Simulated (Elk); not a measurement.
## InCo3N: which magnetic order is lowest

Wanted: the moments of InCo3N and the energy of each order that was tried.

Method: PBE; all-electron APW+lo, Dirac cores, scalar-relativistic bands, in Elk 11.2.3 (patched build).

## (1) Set-up

It takes space group Pm-3m (No. 221, cubic). The conventional cell has a = 3.827 Å, b = 3.827 Å, c = 3.827 Å, α = 90.00°, β = 90.00°, γ = 90.00°. In has 12 Co at 2.71 Å nearest. Co has 2 N at 1.91 Å nearest. N has 6 Co at 1.91 Å nearest. Farther neighbours and most contacts between anions are not listed.

The cell comes from a database of computed structures and need not be the stable phase.

## (2) Run 1 (ferro +++)

Parallel moments need no larger cell; this start tests for a ferromagnetic state only.

The last three numbers of an atom's line are a seed field in its sphere. It points against the wanted moment and shrinks by the factor reducebf each loop.

elk.in

```
tasks
  0
  33
  73

xctype
  20

rgkmax
  7.0

nempty
  14

swidth
  0.002

reducebf
  0.5

epsengy
  1e-05

maxscl
  100

lmaxi
  2

spinpol
  .true.

sppath
  './'

avec
  7.23217349094 0.00000000000 0.00000000000
  0.00000000000 7.23217349094 0.00000000000
  0.00000000000 0.00000000000 7.23217349094

atoms
  3
  'In.in'
  1
  0.0000000000 0.0000000000 0.0000000000   0.000000 0.000000 0.000000
  'Co.in'
  3
  0.5000000000 0.5000000000 0.0000000000   0.000000 0.000000 -0.100000
  0.5000000000 0.0000000000 0.5000000000   0.000000 0.000000 -0.100000
  0.0000000000 0.5000000000 0.5000000000   0.000000 0.000000 -0.100000
  'N.in'
  1
  0.5000000000 0.5000000000 0.5000000000   0.000000 0.000000 0.000000

ngridk
  6 6 6

plot3d
  0 0 0
  1 0 0
  0 1 0
  0 0 1
  20 20 20
```

Command:

```bash
OMP_NUM_THREADS=4 elk
```

Numbers of over 12 decimals in the logs are rounded to 6 here.

Log:

```text
Warning(gndstate): core states of species 1 leak from the muffin-tin :   0.1318672293E-03
Warning(gndstate): core states of species 2 leak from the muffin-tin :   0.3013876912E-02

--- INFO.OUT ---
┌─────────────────────────┐
│ Elk code version 11.2.3 │
└─────────────────────────┘

All units are atomic (Hartree, Bohr, etc.)

┌─────────────────────────────────────────────────┐
│ Ground-state run starting from atomic densities │
└─────────────────────────────────────────────────┘

Lattice vectors :
   7.232173491       0.000000000       0.000000000
   0.000000000       7.232173491       0.000000000
   0.000000000       0.000000000       7.232173491

Reciprocal lattice vectors :
  0.8687824366       0.000000000       0.000000000
   0.000000000      0.8687824366       0.000000000
   0.000000000       0.000000000      0.8687824366

Unit cell volume      :    378.2740135
Brillouin zone volume :   0.6557421461

Muffin-tin inner radius fraction :   0.1000000000E-01

Nuclei treated as point charges

Species : 1 (In)
 parameters loaded from : In.in
 name : indium
 nuclear charge    :   -49.00000000
 electronic charge :    49.00000000
 atomic mass :    209300.4102
 muffin-tin radius :    2.600000000
 number of radial points in muffin-tin :   1193
 inner part over the whole radius :   0.9943151076E-02
 number on inner part of muffin-tin    :    850
 approximate nuclear radius :   0.8768807633E-04
 number of mesh points to nuclear radius :    427
 atomic positions (lattice), magnetic fields (Cartesian) :
  1 :   0.00000000  0.00000000  0.00000000    0.00000000  0.00000000  0.00000000

Species : 2 (Co)
 parameters loaded from : Co.in
 name : cobalt
 nuclear charge    :   -27.00000000
 electronic charge :    27.00000000
 atomic mass :    107428.6517
 muffin-tin radius :    2.037763855
 number of radial points in muffin-tin :    993
 inner part over the whole radius :   0.9856053796E-02
 number on inner part of muffin-tin    :    697
 approximate nuclear radius :   0.7243775530E-04
 number of mesh points to nuclear radius :    337
 atomic positions (lattice), magnetic fields (Cartesian) :
  1 :   0.50000000  0.50000000  0.00000000    0.00000000  0.00000000 -0.10000000
  2 :   0.50000000  0.00000000  0.50000000    0.00000000  0.00000000 -0.10000000
  3 :   0.00000000  0.50000000  0.50000000    0.00000000  0.00000000 -0.10000000

Species : 3 (N)
 parameters loaded from : N.in
 name : nitrogen
 nuclear charge    :   -7.000000000
 electronic charge :    7.000000000
 atomic mass :    25532.65216
 muffin-tin radius :    1.528322891
 number of radial points in muffin-tin :    593
 inner part over the whole radius :   0.9942677584E-02
 number on inner part of muffin-tin    :    405
 approximate nuclear radius :   0.4939692610E-04
 number of mesh points to nuclear radius :    171
 atomic positions (lattice), magnetic fields (Cartesian) :
  1 :   0.50000000  0.50000000  0.50000000    0.00000000  0.00000000  0.00000000

Total number of atoms per unit cell :    5
Total muffin-tin volume :    194.9091933
 ratio of muffin-tin to unit cell volume :   0.5152592734

Spin treatment :
 spin-polarised
 global magnetic field (Cartesian) :    0.000000000       0.000000000       0.000000000
 collinear magnetisation in z-direction

Number of Bravais lattice symmetries :   48
Number of crystal symmetries         :   48
Crystal has inversion symmetry
Real symmetric eigensolver will be used

k-point grid :      6     6     6
k-point offset :    0.000000000       0.000000000       0.000000000
k-point set is reduced with full crystal symmetry group
Total number of k-points :       20

Muffin-tin radius times maximum |G+k| :    7.000000000
 using average radius
Maximum |G+k| for APW functions       :    3.417429953
Maximum (1/2)|G+k|²                   :    5.839413740
Maximum |G| for potential and density :    12.00000000
Constant for pseudocharge density :    8
 order of it for each species :   15  15  15
 order of it for pair densities of each species (exact exchange by exxq0 0: 15) :   15   9   4
Radial integration step length :    1

G-vector grid sizes :     28    28    28
Number of G-vectors :    11067

Maximum angular momentum used for
 APW functions            :    8
 outer part of muffin-tin :    6
 inner part of muffin-tin :    2

Total nuclear charge    :   -137.0000000
Total core charge       :    68.00000000
Total valence charge    :    69.00000000
Total excess charge     :    0.000000000
Total electronic charge :    137.0000000

Effective Wigner radius, rₛ :   0.8702935743

Number of empty states         :     70
Total number of valence states :    210
Total number of core states    :     68

Third-order local-orbitals added for an l without core states : T
Total number of local-orbitals :     91

Exchange-correlation functional :     20     0     0
 Perdew-Burke-Ernzerhof, Phys. Rev. Lett. 77, 3865 (1996)
 gradient requirement :    1
 generalised gradient approximation (GGA)

Smearing type :    3
 Fermi-Dirac
Smearing width :   0.2000000000E-02
Effective electronic temperature (K) :    631.5500496

Mixing type :    3
 Broyden mixing, J. Phys. A: Math. Gen. 17, L317 (1984)

Kohn-Sham potential initialised from atomic data

┌──────────────────────────────┐
│ Self-consistent loop started │
└──────────────────────────────┘

┌─────────────────┐
│ Loop number : 1 │
└─────────────────┘

Energies :
 Fermi                       :     0.248165
 sum of occupied eigenvalues :     -5980.7282996211
 electron kinetic            :      10477.681975606
 core electron kinetic       :      9852.0452327892
 Coulomb                     :     -20250.656226522
 Coulomb potential           :     -15996.221196960
 nuclear-nuclear             :     -1450.9795139772
 electron-nuclear            :     -21649.345205842
 Hartree                     :      2849.6684932977
 Madelung                    :     -12252.545628042
 xc potential                :     -461.91719947755
 xc effective B-field        :    -0.161321
 external B-field            :      0.000000
 exchange                    :     -339.79891895846
 correlation                 :     -6.741178
 electron entropic           :    -0.21859497808987E-02
 total energy                :     -10119.516533726
 (external B-field energy excluded from total)

Density of states at Fermi energy :    166.9901671
 (states/Hartree/unit cell)

Estimated indirect band gap :   0.3679745266E-03
 from k-point 16 to k-point 11
Estimated direct band gap   :   0.2465199240E-02
 at k-point 16

Charges :
 core                        :    68.00000000
 valence                     :    69.00000000
 interstitial                :    7.091612022
 muffin-tins (core leakage)
  species : 1 (In)
[...]
species : 3 (N)
   atom 1                    :   0.1888903524E-01
 total in muffin-tins        :    4.505836777
 total moment                :    4.215712805

┌─────────────────┐
│ Loop number : 2 │
└─────────────────┘

Energies :
 Fermi                       :     0.249965
 sum of occupied eigenvalues :     -5980.6180451329
 electron kinetic            :      10475.334712561
 core electron kinetic       :      9850.9569946736
 Coulomb                     :     -20250.595250172
 Coulomb potential           :     -15996.192001226
 nuclear-nuclear             :     -1450.9795139772
 electron-nuclear            :     -21649.244689886
 Hartree                     :      2849.6289536911
 Madelung                    :     -12252.499249559
 xc potential                :     -459.53042927442
 xc effective B-field        :    -0.160030
 external B-field            :      0.000000
 exchange                    :     -339.78167754915
 correlation                 :     -6.741631
 electron entropic           :    -0.21553076160925E-02
 total energy                :     -10121.786001879
 (external B-field energy excluded from total)

Density of states at Fermi energy :    164.7547482
 (states/Hartree/unit cell)

Estimated indirect band gap :   0.1040082605E-02
 from k-point 8 to k-point 11
Estimated direct band gap   :   0.2641488571E-02
 at k-point 16

Charges :
 core                        :    68.00000000
 valence                     :    69.00000000
 interstitial                :    7.105435944
 muffin-tins (core leakage)
  species : 1 (In)
   atom 1                    :    47.23187850     (  0.1420884510E-03)
  species : 2 (Co)
   atom 1                    :    25.46942372     (  0.3040678903E-02)
   atom 2                    :    25.46942372     (  0.3040678903E-02)
   atom 3                    :    25.46942372     (  0.3040678903E-02)
  species : 3 (N)
   atom 1                    :    6.254414390     (  0.3000505051E-05)
 total in muffin-tins        :    129.8945641
 total calculated charge     :    136.9899625
 total charge                :    137.0000000
 error                       :   0.1003754841E-01

Moments :
 interstitial                :  -0.2904259534
 muffin-tins
  species : 1 (In)
   atom 1                    :  -0.1288475012
  species : 2 (Co)
   atom 1                    :    1.530595637
   atom 2                    :    1.530595637
   atom 3                    :    1.530595637
  species : 3 (N)
   atom 1                    :   0.1718774507E-01
 total in muffin-tins        :    4.480127155
 total moment                :    4.189701201

RMS change in Kohn-Sham potential (target) :    4.017762237     (  0.1000000000E-05)
Absolute change in total energy (target)   :    2.269468153     (  0.1000000000E-04)

[... loops 3 to 17 left out ...]

┌──────────────────┐
│ Loop number : 18 │
└──────────────────┘

Energies :
 Fermi                       :     0.378241
 sum of occupied eigenvalues :     -5966.2117501531
 electron kinetic            :      10477.844311147
 core electron kinetic       :      9851.8278290863
 Coulomb                     :     -20250.075636306
 Coulomb potential           :     -15993.538792678
 nuclear-nuclear             :     -1450.9795139772
 electron-nuclear            :     -21650.618480242
 Hartree                     :      2851.5223579124
 Madelung                    :     -12253.306239967
 xc potential                :     -450.45067109597
 xc effective B-field        :    -0.66598765593729E-01
 external B-field            :      0.000000
 exchange                    :     -339.42737051060
 correlation                 :     -6.756957
 electron entropic           :    -0.10148178018423E-02
 total energy                :     -10118.416667072
 (external B-field energy excluded from total)

Density of states at Fermi energy :    74.55027226
 (states/Hartree/unit cell)

Estimated indirect band gap :   0.1257518647E-02
 from k-point 15 to k-point 3
Estimated direct band gap   :   0.5632800416E-02
 at k-point 6

Charges :
 core                        :    68.00000000
 valence                     :    69.00000000
 interstitial                :    7.367818326
 muffin-tins (core leakage)
  species : 1 (In)
   atom 1                    :    47.62840639     (  0.1318672315E-03)
  species : 2 (Co)
   atom 1                    :    25.42021157     (  0.3013876585E-02)
   atom 2                    :    25.42021157     (  0.3013876585E-02)
   atom 3                    :    25.42021157     (  0.3013876585E-02)
  species : 3 (N)
   atom 1                    :    5.743140581     (  0.3023956676E-05)
 total in muffin-tins        :    129.6321817
 total calculated charge     :    136.9900835
 total charge                :    137.0000000
 error                       :   0.9916518744E-02

Moments :
 interstitial                :  -0.8288915764E-01
 muffin-tins
  species : 1 (In)
   atom 1                    :  -0.5290627937E-01
  species : 2 (Co)
   atom 1                    :   0.9091781281
   atom 2                    :   0.9091781281
   atom 3                    :   0.9091781281
  species : 3 (N)
   atom 1                    :   0.9865162250E-01
 total in muffin-tins        :    2.773279727
 total moment                :    2.690390570

RMS change in Kohn-Sham potential (target) :   0.9852103445E-06 (  0.1000000000E-05)
Absolute change in total energy (target)   :   0.4724861355E-06 (  0.1000000000E-04)

Convergence targets achieved

┌──────────────────┐
│ Loop number : 19 │
└──────────────────┘

Energies :
 Fermi                       :     0.378241
 sum of occupied eigenvalues :     -5966.2117481736
 electron kinetic            :      10477.844308457
 core electron kinetic       :      9851.8278287350
 Coulomb                     :     -20250.075637721
 Coulomb potential           :     -15993.538786406
 nuclear-nuclear             :     -1450.9795139772
 electron-nuclear            :     -21650.618492007
 Hartree                     :      2851.5223682637
 Madelung                    :     -12253.306244518
 xc potential                :     -450.45067802701
 xc effective B-field        :    -0.66593177277143E-01
 external B-field            :      0.000000
 exchange                    :     -339.42736779584
 correlation                 :     -6.756957
 electron entropic           :    -0.10148972118796E-02
 total energy                :     -10118.416668781
 (external B-field energy excluded from total)

Density of states at Fermi energy :    74.55670355
 (states/Hartree/unit cell)

Estimated indirect band gap :   0.1257876096E-02
 from k-point 15 to k-point 3
Estimated direct band gap   :   0.5632209824E-02
 at k-point 6

Charges :
 core                        :    68.00000000
 valence                     :    69.00000000
 interstitial                :    7.367816757
 muffin-tins (core leakage)
  species : 1 (In)
   atom 1                    :    47.62840650     (  0.1318672293E-03)
  species : 2 (Co)
   atom 1                    :    25.42021238     (  0.3013876912E-02)
   atom 2                    :    25.42021238     (  0.3013876912E-02)
   atom 3                    :    25.42021238     (  0.3013876912E-02)
  species : 3 (N)
   atom 1                    :    5.743139613     (  0.3023956207E-05)
 total in muffin-tins        :    129.6321832
 total calculated charge     :    136.9900835
 total charge                :    137.0000000
 error                       :   0.9916521940E-02

Moments :
 interstitial                :  -0.8286821564E-01
 muffin-tins
  species : 1 (In)
   atom 1                    :  -0.5289726997E-01
  species : 2 (Co)
   atom 1                    :   0.9091388171
   atom 2                    :   0.9091388171
   atom 3                    :   0.9091388171
  species : 3 (N)
   atom 1                    :   0.9865043969E-01
 total in muffin-tins        :    2.773169621
 total moment                :    2.690301405

┌──────────────────────────────┐
│ Self-consistent loop stopped │
└──────────────────────────────┘

Warning : core states of species 1 leak from the muffin-tin :   0.1318672293E-03

Warning : core states of species 2 leak from the muffin-tin :   0.3013876912E-02

Wrote STATE.OUT
```

The job ended after 1.9 min (4 threads of Arm Neoverse V2, shared host; peak memory 0.43 GiB).

Spin moment in the muffin-tin sphere by atom:

```
atom  spin moment in the muffin-tin sphere (μB)
 In1                                     -0.053
 Co2                                      0.909
 Co3                                      0.909
 Co4                                      0.909
  N5                                      0.099
```

This step gave:

```
density of states at the Fermi level : 2.740 states/eV/cell
moment between the spheres           : -0.08287 μB
magnetization                        : 2.690 μB
final state                          : ferromagnetic
```

After 19 cycles the largest moment stands at 0.909 μB.

(Part 1 of 3 ends here.)

[Logs and program files are shortened in this print: banners, set-up blocks, solver, clock and traceback lines can be left out without a mark of their own.]

[Logs are printed without paths, hosts, clocks, repeated set-up lines and the standing remarks that a program may print on its own settings, such as how far it seeks lower states.]

[Hosts, paths, dates, database ids (printed as entryN), source tags and the programs' standing remarks are cut or masked in the printed files.]

[Where a cell is said to come from a database of computed structures, the database is the Materials Project.]
